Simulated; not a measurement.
# The substitutional impurity K_Ca in CaO (Fm-3m) at charge +1

Wanted: the geometry of K_Ca at charge +1 in CaO (Fm-3m), and the states that it brings. We take a cell of 54 host atoms with 1 Ca taken out and 1 K put in.

Method: plane-wave PAW DFT, r2SCAN; relaxation and single points of a defect supercell at fixed charge in a uniform background.

**1. Starting point**

The cell holds 54 atoms: 26 Ca, 27 O and 1 K. Its edges and angles: a = 10.173 Å, b = 10.173 Å, c = 10.173 Å, α = 60.0°, β = 60.0°, γ = 60.0°. It derives from CaO (space group Fm-3m). Nearest the centre at fractional (0.667, 0.667, 0.333): K51 at 0.00 Å, O32 at 2.40 Å, O28 at 2.40 Å, O44 at 2.40 Å, O34 at 2.40 Å, O46 at 2.40 Å, O50 at 2.40 Å, Ca45 at 3.39 Å. The cell carries charge +1.

Coordinates:

```xyz
54
Lattice="0.0000 7.1931 7.1931 7.1931 0.0000 7.1931 7.1931 7.1931 0.0000" Properties=species:S:1:pos:R:3 pbc="T T T"
Ca    0.0000    0.0000    0.0000
O     2.3977    2.3977    2.3977
Ca    2.3977    2.3977    0.0000
O     4.7954    4.7954    2.3977
Ca    4.7954    4.7954    0.0000
O     7.1931    7.1931    2.3977
Ca    2.3977    0.0000    2.3977
O     4.7954    2.3977    4.7954
Ca    4.7954    2.3977    2.3977
O     7.1931    4.7954    4.7954
Ca    7.1931    4.7954    2.3977
O     9.5908    7.1931    4.7954
Ca    4.7954    0.0000    4.7954
O     7.1931    2.3977    7.1931
Ca    7.1931    2.3977    4.7954
O     9.5908    4.7954    7.1931
Ca    9.5908    4.7954    4.7954
O    11.9885    7.1931    7.1931
Ca    0.0000    2.3977    2.3977
O     2.3977    4.7954    4.7954
Ca    2.3977    4.7954    2.3977
O     4.7954    7.1931    4.7954
Ca    4.7954    7.1931    2.3977
O     7.1931    9.5908    4.7954
Ca    2.3977    2.3977    4.7954
O     4.7954    4.7954    7.1931
Ca    4.7954    4.7954    4.7954
O     7.1931    7.1931    7.1931
Ca    7.1931    7.1931    4.7954
O     9.5908    9.5908    7.1931
Ca    4.7954    2.3977    7.1931
O     7.1931    4.7954    9.5908
Ca    7.1931    4.7954    7.1931
O     9.5908    7.1931    9.5908
Ca    9.5908    7.1931    7.1931
O    11.9885    9.5908    9.5908
Ca    0.0000    4.7954    4.7954
O     2.3977    7.1931    7.1931
Ca    2.3977    7.1931    4.7954
O     4.7954    9.5908    7.1931
Ca    4.7954    9.5908    4.7954
O     7.1931   11.9885    7.1931
Ca    2.3977    4.7954    7.1931
O     4.7954    7.1931    9.5908
Ca    4.7954    7.1931    7.1931
O     7.1931    9.5908    9.5908
Ca    7.1931    9.5908    7.1931
O     9.5908   11.9885    9.5908
Ca    4.7954    4.7954    9.5908
O     7.1931    7.1931   11.9885
K     7.1931    7.1931    9.5908
O     9.5908    9.5908   11.9885
Ca    9.5908    9.5908    9.5908
O    11.9885   11.9885   11.9885
```

Known beforehand: the electronic dielectric constant, 3.85, and the static one, 16.67, computed on the host (DFPT, PBEsol, on the r2SCAN cell), and a cell off the functional's own equilibrium shifts the ionic part.

The cell's shortest repeat is 10.2 Å.

**2. Geometry, r2SCAN**

Random displacements of about 0.05 Å break the site symmetry at the start, so that the relaxation can reach a distorted minimum if there is one. Forces are taken at one point at (¼, ¼, ¼). The cell holds 1 electron fewer than the neutral one, with a uniform background that keeps it neutral on the whole.

A first try with fixed occupations did not converge (60 cycles in all, 53 s). This run has a Fermi–Dirac width of 0.01 eV.

The input, qp1.relax_smeared/input.yaml:

```yaml
crystal:
  lattice:
    - [0.0, 2.39769239, 2.39769239]
    - [2.39769239, 0.0, 2.39769239]
    - [2.39769239, 2.39769239, 0.0]
  atoms:
    - { symbol: Ca, position: [0.0, 0.0, 0.0] }
    - { symbol: O, position: [0.5, 0.5, 0.5] }
  supercell: [3, 3, 3]
  defects: [{ substitution: { at: 50, symbol: K } }]
total_charge: 1
basis:
  ecutwfc: 500
  xc_grid: 2
hamiltonian:
  xc: r2scan
  pseudopotentials: { kind: paw, paw: { folder: soft_1 } }
kpoints:
  mp_grid: { grid: [1, 1, 1], shift: [0.25, 0.25, 0.25] }
scf:
  occupations: { method: fermi_dirac, width: 0.01 }
  max_iter: 60
output:
  forces: true
  charged_corrections: { epsilon: 3.85, static_epsilon: 16.67 }
relax:
  f_tol: 0.02
  max_steps: 80
  random_displacement: { amplitude: 0.05, seed: 4443 }
checkpoint:
  write: "../qp1.relax_smeared.run"
  compress: false
  write_wavefunctions: true
  write_every: 100000
```

Run with:

```sh
$ dft run input.yaml --threads 4 --pin off --max-ram 15073MiB --backend cpu --events-out ev --progress --plain --runs-dir out
```

Numbers of over 12 decimals in the logs are rounded to 6 here.

The log of the run:

```text
[... repeated set-up lines and file paths are left out, and long positions are rounded to six places ...]
Engine: dft, aarch64-unknown-linux-gnu
Pseudopotentials: kind: paw
Pseudopotential: Ca, paw, valence charge 10, recommended cutoff 500 eV (meta_gga), soft_1/Ca.paw
Pseudopotential: O, paw, valence charge 6, recommended cutoff 500 eV (meta_gga), soft_1/O.paw
Pseudopotential: K, paw, valence charge 9, recommended cutoff 500 eV (meta_gga), soft_1/K.paw
Functional definition: r2SCAN
  parameter k0 = 0.174
  parameter k1 = 0.065
  parameter a1 = 4.9479
  exchange = r2scan_x(k0 = k0, k1 = k1, a1 = a1)
  correlation = r2scan_c
Crystal: 54 atoms, lattice volume = 744.345 Å³
Basis set: ecut = 500 eV, 18883 PW (Γ), exchange–correlation on 150×150×150 points (8 copies of the dense FFT grid, shifted against one another)
Bands: 269, of which v1, the nominal top of the filled ones, is band 215 counted from 1 (214 counted from 0)
Symmetry: 1 space group operations
k-points: 1
Non-local potential: Ca, projectors of the file, l = 0: 3, l = 1: 2, l = 2: 2
Non-local potential: O, projectors of the file, l = 0: 2, l = 1: 2, l = 2: 1
Non-local potential: K, projectors of the file, l = 0: 3, l = 1: 2, l = 2: 2
PAW form: soft (Blöchl's): semilocal exchange-correlation on the pseudo side does not see the compensation charge
PAW frozen core: Ca, regenerated for the run's functional (the file was generated under x = pbe(κ = 0.804, μ = 0.219515), c = pbe(β = 0.066725))
PAW frozen core: O, regenerated for the run's functional (the file was generated under x = pbe(κ = 0.804, μ = 0.219515), c = pbe(β = 0.066725))
PAW frozen core: K, regenerated for the run's functional (the file was generated under x = pbe(κ = 0.804, μ = 0.219515), c = pbe(β = 0.066725))
PAW one-centre angular grid: Ca, 302 points (default); XC on 160 Gauss nodes
PAW one-centre angular grid: O, 302 points (default); XC on 160 Gauss nodes
PAW one-centre angular grid: K, 302 points (default); XC on 160 Gauss nodes
Initial density: superposition of atomic densities (chi_scale 0.1, normalization cell, long waves kept (reshape's long-wave potential 0.03 eV rms))
Initial wavefunctions: pseudopotential atomic-orbital guess
Functional: x = r2scan, c = r2scan; τ floored in thin density (d = 2e-4 eV/Å³)
SCF iter   1: F=—  HF=-64366.504944 eV  |F-HF|=—  |Δ(HF+E_count)|=         —  Δρ=8.73e-2  dr2=5.03e1  dr2_τ=1.24e0  ethr=3.10e-3  ⟨swp⟩=6.0  Hψ=1050  notcnv=0  defer=43
preconditioner: auto → Resta (q_TF=auto, 2.490 Å⁻¹)  ε∞=3.2  [insulator: Δε(μ)=0.029 eV  Ē_g=17.764 eV  σ=0.010 eV  W_gap=0.61  n_scr=180 (ndim 8)  ℏωp=26.4 eV  f_vac=0.000  D(μ)=62.18/eV (n_scr^D=724)  ε∞_Penn≈3.2]
SCF iter   2: F=—  HF=-64361.155567 eV  |F-HF|=—  |Δ(HF+E_count)|=    5.35e0  Δρ=4.23e-2  dr2=1.50e1  dr2_τ=1.77e0  ethr=3.10e-3  ⟨swp⟩=2.0  Hψ=532  notcnv=0  defer=47
SCF iter   3: F=—  HF=-64361.639604 eV  |F-HF|=—  |Δ(HF+E_count)|=   4.84e-1  Δρ=3.97e-2  dr2=1.42e1  dr2_τ=9.09e-1  ethr=3.10e-3  ⟨swp⟩=2.0  Hψ=339  notcnv=0  defer=47
SCF iter   4: F=—  HF=-64362.354853 eV  |F-HF|=—  |Δ(HF+E_count)|=   7.15e-1  Δρ=3.78e-2  dr2=1.25e1  dr2_τ=9.11e-1  ethr=3.10e-3  ⟨swp⟩=2.0  Hψ=427  notcnv=0  defer=47
SCF iter   5: F=—  HF=-64363.148599 eV  |F-HF|=—  |Δ(HF+E_count)|=   7.94e-1  Δρ=4.33e-2  dr2=1.71e1  dr2_τ=9.98e-1  ethr=2.91e-3  ⟨swp⟩=2.0  Hψ=339  notcnv=0  defer=47
SCF iter   6: F=—  HF=-64362.066831 eV  |F-HF|=—  |Δ(HF+E_count)|=    1.08e0  Δρ=2.23e-2  dr2=5.23e0  dr2_τ=1.90e-1  ethr=2.91e-3  ⟨swp⟩=2.0  Hψ=320  notcnv=0  defer=47
SCF iter   7: F=—  HF=-64361.617749 eV  |F-HF|=—  |Δ(HF+E_count)|=   4.49e-1  Δρ=1.46e-2  dr2=2.34e0  dr2_τ=3.92e-2  ethr=1.22e-3  ⟨swp⟩=1.0  Hψ=222  notcnv=0  defer=47
SCF iter   8: F=—  HF=-64361.617640 eV  |F-HF|=—  |Δ(HF+E_count)|=   1.09e-4  Δρ=3.10e-2  dr2=1.02e1  dr2_τ=3.59e-1  ethr=5.43e-4  ⟨swp⟩=3.0  Hψ=320  notcnv=0  defer=47  recentre
SCF iter   9: F=—  HF=-64361.435232 eV  |F-HF|=—  |Δ(HF+E_count)|=   1.82e-1  Δρ=9.81e-3  dr2=8.67e-1  dr2_τ=3.62e-2  ethr=5.43e-4  ⟨swp⟩=2.0  Hψ=346  notcnv=0  defer=47
SCF iter  10: F=—  HF=-64361.409493 eV  |F-HF|=—  |Δ(HF+E_count)|=   2.57e-2  Δρ=7.41e-3  dr2=5.55e-1  dr2_τ=1.86e-2  ethr=2.02e-4  ⟨swp⟩=2.0  Hψ=223  notcnv=0  defer=47
SCF iter  11: F=—  HF=-64361.372491 eV  |F-HF|=—  |Δ(HF+E_count)|=   3.70e-2  Δρ=5.47e-3  dr2=2.76e-1  dr2_τ=1.11e-2  ethr=1.29e-4  ⟨swp⟩=2.0  Hψ=228  notcnv=0  defer=47
SCF iter  12: F=—  HF=-64361.372186 eV  |F-HF|=—  |Δ(HF+E_count)|=   3.05e-4  Δρ=8.61e-3  dr2=7.06e-1  dr2_τ=2.37e-2  ethr=6.42e-5  ⟨swp⟩=2.0  Hψ=223  notcnv=0  defer=47  recentre
SCF iter  13: F=—  HF=-64361.365896 eV  |F-HF|=—  |Δ(HF+E_count)|=   6.29e-3  Δρ=4.35e-3  dr2=1.77e-1  dr2_τ=3.78e-3  ethr=6.42e-5  ⟨swp⟩=2.0  Hψ=245  notcnv=0  defer=47
SCF iter  14: F=—  HF=-64361.360269 eV  |F-HF|=—  |Δ(HF+E_count)|=   5.63e-3  Δρ=2.63e-3  dr2=6.25e-2  dr2_τ=1.53e-3  ethr=4.11e-5  ⟨swp⟩=1.0  Hψ=222  notcnv=0  defer=47
SCF iter  15: F=—  HF=-64361.359723 eV  |F-HF|=—  |Δ(HF+E_count)|=   5.46e-4  Δρ=1.82e-3  dr2=3.16e-2  dr2_τ=1.13e-3  ethr=1.45e-5  ⟨swp⟩=1.0  Hψ=222  notcnv=0  defer=47
SCF iter  16: F=—  HF=-64361.359169 eV  |F-HF|=—  |Δ(HF+E_count)|=   5.54e-4  Δρ=1.58e-3  dr2=2.37e-2  dr2_τ=8.53e-4  ethr=7.36e-6  ⟨swp⟩=1.0  Hψ=222  notcnv=0  defer=47
SCF iter  17: F=—  HF=-64361.358563 eV  |F-HF|=—  |Δ(HF+E_count)|=   6.06e-4  Δρ=2.39e-4  dr2=5.23e-4  dr2_τ=4.54e-5  ethr=5.52e-6  ⟨swp⟩=1.0  Hψ=310  notcnv=0  defer=47
SCF iter  18: F=—  HF=-64361.360053 eV  |F-HF|=—  |Δ(HF+E_count)|=   1.49e-3  Δρ=2.53e-4  dr2=5.81e-4  dr2_τ=2.42e-5  ethr=1.22e-7  ⟨swp⟩=2.0  Hψ=227  notcnv=0  defer=47
SCF iter  19: F=—  HF=-64361.360041 eV  |F-HF|=—  |Δ(HF+E_count)|=   1.23e-5  Δρ=8.84e-5  dr2=6.13e-5  dr2_τ=3.52e-6  ethr=1.22e-7  ⟨swp⟩=1.0  Hψ=222  notcnv=0  defer=47
SCF iter  20: F=—  HF=-64361.360041 eV  |F-HF|=—  |Δ(HF+E_count)|=   2.15e-7  Δρ=5.05e-5  dr2=2.26e-5  dr2_τ=1.91e-6  ethr=1.43e-8  ⟨swp⟩=2.0  Hψ=237  notcnv=0  defer=47
SCF iter  21: F=-64361.360040 eV  HF=-64361.360041 eV  |F-HF|=1.39e-6  |Δ(HF+E_count)|=   2.98e-7  Δρ=1.84e-5  dr2=2.74e-6  dr2_τ=1.95e-7  ethr=2.33e-9  ⟨swp⟩=2.0  Hψ=600  notcnv=0
SCF 1 converged in 21 iterations: F = -64361.360040 eV  dr2 = 2.74e-6
  greatest PAW one-centre occupation: 0.995 electrons in one spin orbital (limit 2), on the Ca atom at site 28 (counted from 0), in its partial waves of l = 0
relax step   1: F+E_penalty+E_count = -64361.36003962 eV  Δ(F+E_penalty+E_count) = +0.000e0 eV  max|allowed force component| = 2.206e0 eV/Å  Δτ_max = 0.0000 Å  (21 SCF iters, dr2 threshold 1.00e-5 eV, accepted)
[... the SCF cycles and remarks between the steps are left out from here to the last step ...]
relax step   2: F+E_penalty+E_count = -64362.50523467 eV  Δ(F+E_penalty+E_count) = -1.145e0 eV  max|allowed force component| = 4.439e-1 eV/Å  Δτ_max = 0.1949 Å  (12 SCF iters, dr2 threshold 1.00e-4 eV, accepted)
relax step   3: F+E_penalty+E_count = -64362.64638981 eV  Δ(F+E_penalty+E_count) = -1.412e-1 eV  max|allowed force component| = 2.509e-2 eV/Å  Δτ_max = 0.0422 Å  (12 SCF iters, dr2 threshold 1.23e-5 eV, accepted)
SCF iter   1: F=—  HF=-64362.644369 eV  |F-HF|=—  |Δ(HF+E_count)|=         —  Δρ=4.12e-4  dr2=1.79e-3  dr2_τ=7.85e-3  ethr=4.84e-6  ⟨swp⟩=5.0  Hψ=620  notcnv=0  defer=47
SCF iter   2: F=—  HF=-64362.645755 eV  |F-HF|=—  |Δ(HF+E_count)|=   1.39e-3  Δρ=2.76e-4  dr2=5.44e-4  dr2_τ=7.35e-5  ethr=4.17e-7  ⟨swp⟩=2.0  Hψ=516  notcnv=0  defer=47
SCF iter   3: F=—  HF=-64362.645697 eV  |F-HF|=—  |Δ(HF+E_count)|=   5.73e-5  Δρ=1.54e-4  dr2=3.31e-4  dr2_τ=1.70e-5  ethr=1.26e-7  ⟨swp⟩=2.0  Hψ=332  notcnv=0  defer=47
SCF iter   4: F=—  HF=-64362.645651 eV  |F-HF|=—  |Δ(HF+E_count)|=   4.68e-5  Δρ=1.29e-4  dr2=1.89e-4  dr2_τ=1.14e-5  ethr=7.71e-8  ⟨swp⟩=3.0  Hψ=328  notcnv=0  defer=47
SCF iter   5: F=—  HF=-64362.645648 eV  |F-HF|=—  |Δ(HF+E_count)|=   2.35e-6  Δρ=4.62e-5  dr2=2.90e-5  dr2_τ=2.26e-6  ethr=4.41e-8  ⟨swp⟩=2.0  Hψ=224  notcnv=0  defer=47
SCF iter   6: F=—  HF=-64362.647126 eV  |F-HF|=—  |Δ(HF+E_count)|=   1.48e-3  Δρ=2.64e-5  dr2=1.19e-5  dr2_τ=5.60e-7  ethr=6.74e-9  ⟨swp⟩=2.0  Hψ=239  notcnv=0  defer=47
SCF iter   7: F=—  HF=-64362.647125 eV  |F-HF|=—  |Δ(HF+E_count)|=   8.46e-7  Δρ=1.54e-5  dr2=3.65e-6  dr2_τ=1.90e-7  ethr=2.77e-9  ⟨swp⟩=2.0  Hψ=276  notcnv=0  defer=47
SCF iter   8: F=—  HF=-64362.647125 eV  |F-HF|=—  |Δ(HF+E_count)|=   1.85e-7  Δρ=8.57e-6  dr2=1.56e-6  dr2_τ=5.70e-8  ethr=8.48e-10  ⟨swp⟩=2.0  Hψ=278  notcnv=0  defer=47
SCF iter   9: F=—  HF=-64362.647125 eV  |F-HF|=—  |Δ(HF+E_count)|=   1.03e-7  Δρ=5.29e-6  dr2=4.75e-7  dr2_τ=2.19e-8  ethr=3.64e-10  ⟨swp⟩=2.0  Hψ=282  notcnv=0  defer=47
SCF iter  10: F=—  HF=-64362.647125 eV  |F-HF|=—  |Δ(HF+E_count)|=   3.35e-8  Δρ=5.04e-6  dr2=2.87e-7  dr2_τ=1.64e-8  ethr=1.10e-10  ⟨swp⟩=2.0  Hψ=303  notcnv=0  defer=47
SCF iter  11: F=—  HF=-64362.647125 eV  |F-HF|=—  |Δ(HF+E_count)|=   1.94e-8  Δρ=3.40e-6  dr2=1.21e-7  dr2_τ=6.59e-9  ethr=6.68e-11  ⟨swp⟩=2.0  Hψ=278  notcnv=0  defer=47
SCF iter  12: F=-64362.647125 eV  HF=-64362.647125 eV  |F-HF|=2.75e-8  |Δ(HF+E_count)|=   4.72e-9  Δρ=1.71e-6  dr2=3.72e-8  dr2_τ=2.38e-9  ethr=2.33e-11  ⟨swp⟩=3.0  Hψ=578  notcnv=0
SCF 4 converged in 12 iterations: F = -64362.647125 eV  dr2 = 3.72e-8
relax step   4: F+E_penalty+E_count = -64362.64712480 eV  Δ(F+E_penalty+E_count) = -7.350e-4 eV  max|allowed force component| = 3.220e-3 eV/Å  Δτ_max = 0.0037 Å  (12 SCF iters, accepted)
NSCF: frozen V_eff on 1 k-points
the band table was solved once a step of the walk had ended and its energy, with any forces and stress, was formed, with the checks that follow a solve (1151 applications of the Hamiltonian). They found nothing against the state; [...]
iter 1 solved again at ethr=8.52e-12 eV; its pass at ethr=3.10e-3 eV (dr2=3.66e-8 eV) is discarded
SCF iter   1: F=—  HF=-64362.647125 eV  |F-HF|=—  |Δ(HF+E_count)|=         —  Δρ=1.71e-6  dr2=3.72e-8  dr2_τ=2.38e-9  ethr=8.52e-12  ⟨swp⟩=1.0  Hψ=749  notcnv=0
SCF iter   2: F=-64362.647125 eV  HF=-64362.647125 eV  |F-HF|=2.57e-8  |Δ(HF+E_count)|=  1.89e-10  Δρ=1.63e-6  dr2=3.22e-8  dr2_τ=1.91e-9  ethr=8.52e-12  ⟨swp⟩=3.0  Hψ=563  notcnv=0
SCF 5 converged in 2 iterations: F = -64362.647125 eV  dr2 = 3.22e-8
NSCF: frozen V_eff on 1 k-points
the band table was solved once a step of the walk had ended and its energy, with any forces and stress, was formed, with the checks that follow a solve (869 applications of the Hamiltonian). They found nothing against the state; [...]
SCF converged after 2 iterations
Free energy (F): -64362.647125 eV
Harris-Foulkes:  -64362.647125 eV  (|F-HF|=2.57e-8)
Internal energy: -64362.619396 eV  (E = F + TS)
E sigma→0 (E₀):  -64362.633260 eV
Entropy (-TS):   -0.027729 eV (-0.513 meV/atom)
Fermi energy:    7.239688 eV
--- Per-component energies (eV) ---
  E_band       = -3015.342818
  E_kinetic    = 11510.250466
  E_local      = -23855.530212  (includes V_loc(G=0)·N_el)
  E_nonlocal   = 3738.596593
  E_hartree    = 7926.040367
  E_xc         = -5401.273691
  E_vxc        = -7688.371622  (∫ρ·V_xc dr)
  E_paw        = -27881.197964  (= ΣΔE_a)
  E_vpaw       = -3044.913385  (= ΣTr[D̂ρ^β])
  E_aug_tail   = 0.007238  (compensation charges beyond the density's cutoff)
  E_vtau       = 472.536477  (kinetic-family band-sum trace: ∫τ·v_τ [+ j·A + Jᵃ·Aᵃ] dr)
  E_ewald      = -30392.716294
  E_core_change = -6.795900  (= ΣΔE_core)
  E_smearing   = -0.027729  (= −TS)
  E_closure    = 0.000000  (closes the sum)
  E_deformation_potential = 19.271270  (in the stress; not in F)
  Σ components = -64362.647125   (vs F -64362.647125, Δ=0.00e0)
--- Forces (eV/Å), atoms counted from 1 ---
  atom   1  Ca    -0.00029796    -0.00071050    -0.00076915
  atom   2  O      0.00065183     0.00067569    -0.00029818
  [... 25 atoms left out ...]
  atom  28  O     -0.00043061     0.00243622     0.00225136
  [... 3 atoms left out ...]
  atom  32  O      0.00152587     0.00073063     0.00374802
  [... 1 atom left out ...]
  atom  34  O     -0.00140375    -0.00160864     0.00244082
  atom  35  Ca    -0.00075183    -0.00029218    -0.00039087
  [... 8 atoms left out ...]
  atom  44  O      0.00117660     0.00143129    -0.00140393
  atom  45  Ca     0.00072816     0.00095718     0.00202677
  atom  46  O     -0.00142161     0.00111554    -0.00143811
  [... 2 atoms left out ...]
  atom  49  Ca    -0.00071461    -0.00116180     0.00108473
  atom  50  O      0.00187465    -0.00235275    -0.00002191
  atom  51  K      0.00079164    -0.00031098     0.00015272
  [... 3 atoms left out ...]
  max |Σ_I F_I| component: 2.85e-2 eV/Å
--- Charged-cell corrections in eV (Makov–Payne, q = +1.000 e, ε = 16.670) ---
  F (periodic)     = -64362.647125  (uncorrected; the corrections below are reported, never added to it)
  E_corr1          = +0.137647  (monopole, q²α_M/2εL)
  F Makov-Payne    = -64362.509477  (F + E_corr1; no measured alignment; for a localised charge, not one spread in a band: unchecked)
  no potential alignment in this run, which stands beside a crystal: run the host's input off dft write-host-input, and read the two finished runs by dft place-levels (neither reads a slab, a wire or a sheet, whose cell leaves a vacuum)
--- Band table (eV) ---
  k-point 0: bands = ["-31.6369", "-31.6077", "-31.5826", "-31.5825", [... 261 left out ...] "15.8692", "15.8874", "15.8877", "15.9152"]
--- Relaxed structure (4 steps of the walk, 4 accepted, 0 SCFs on fresh bases) ---
  F+E_penalty+E_count = -64362.64712480 eV   max|allowed force component| = 3.220e-3 eV/Å
  atoms:
    - { symbol: Ca, position: [0.001217, 0.001410, -0.001235] }
    - { symbol: O, position: [0.166733, 0.166957, 0.166822] }
    [... 25 atoms left out ...]
    - { symbol: O, position: [0.489029, 0.489293, 0.510851] }
    [... 3 atoms left out ...]
    - { symbol: O, position: [0.489057, 0.844695, 0.155405] }
    [... 1 atom left out ...]
    - { symbol: O, position: [0.488910, 0.844564, 0.510743] }
    - { symbol: Ca, position: [0.334158, 0.666957, 0.665616] }
    [... 8 atoms left out ...]
    - { symbol: O, position: [0.844566, 0.489315, 0.155334] }
    - { symbol: Ca, position: [0.666810, 0.334278, 0.333117] }
    - { symbol: O, position: [0.844404, 0.489164, 0.510698] }
    [... 2 atoms left out ...]
    - { symbol: Ca, position: [0.666835, 0.667031, 0.000374] }
    - { symbol: O, position: [0.844442, 0.844538, 0.155238] }
    - { symbol: K, position: [0.666740, 0.666912, 0.333047] }
    [... 3 atoms left out ...]
```

Run time: 91 s. Hardware: 4 threads of Arm Neoverse V2, shared host; peak memory 1.9 GiB; 5.8 min of CPU time.

The steps of the relaxation:

```tsv
step	energy less that of the first step (eV)	largest force component (eV/Å)
1	0.0000	2.2055
2	-1.1452	0.4439
3	-1.2864	0.0251
4	-1.2871	0.0032
```

The atoms that moved most (Å, from the sites as typed, ahead of the random displacement, the mean shift of all atoms taken out):

```tsv
atom	dx	dy	dz	length
O28	0.001	0.001	-0.158	0.158
O44	-0.158	0.001	0.001	0.158
O34	0.158	-0.001	-0.001	0.158
O46	-0.001	0.158	-0.001	0.158
O32	0.001	-0.158	0.000	0.158
O50	-0.001	-0.001	0.158	0.158
Ca11	0.001	0.017	0.001	0.017
Ca29	-0.001	-0.001	-0.016	0.017
```

The largest force component ends at 0.0032 eV/Å, within the tolerance of 0.02 eV/Å. The energy fell by 1.29 eV, counted from the randomly displaced start.

Neighbours of K51 at the end:

```tsv
atom	distance (Å)
O44	2.556
O46	2.556
O32	2.556
O50	2.556
O28	2.556
O34	2.556
Ca33	3.383
Ca45	3.383
Ca49	3.383
Ca53	3.383
Ca9	3.383
Ca47	3.383
Ca15	3.383
Ca35	3.383
Ca13	3.383
Ca39	3.383
```

[end of part 1 of 2]

[Logs are printed without paths, hosts, clocks, repeated set-up lines and the standing remarks that a program may print on its own settings, such as how far it seeks lower states.]

[Hosts, paths, dates, database ids (printed as entryN), source tags and the programs' standing remarks are cut or masked in the printed files.]

[A defect's name tells the site on which it was built; relaxed atoms can leave that site.]

[For some hosts the program warned that the k-mesh of the response run may be too coarse for force constants and the static dielectric constant; such warnings are not shown here.]
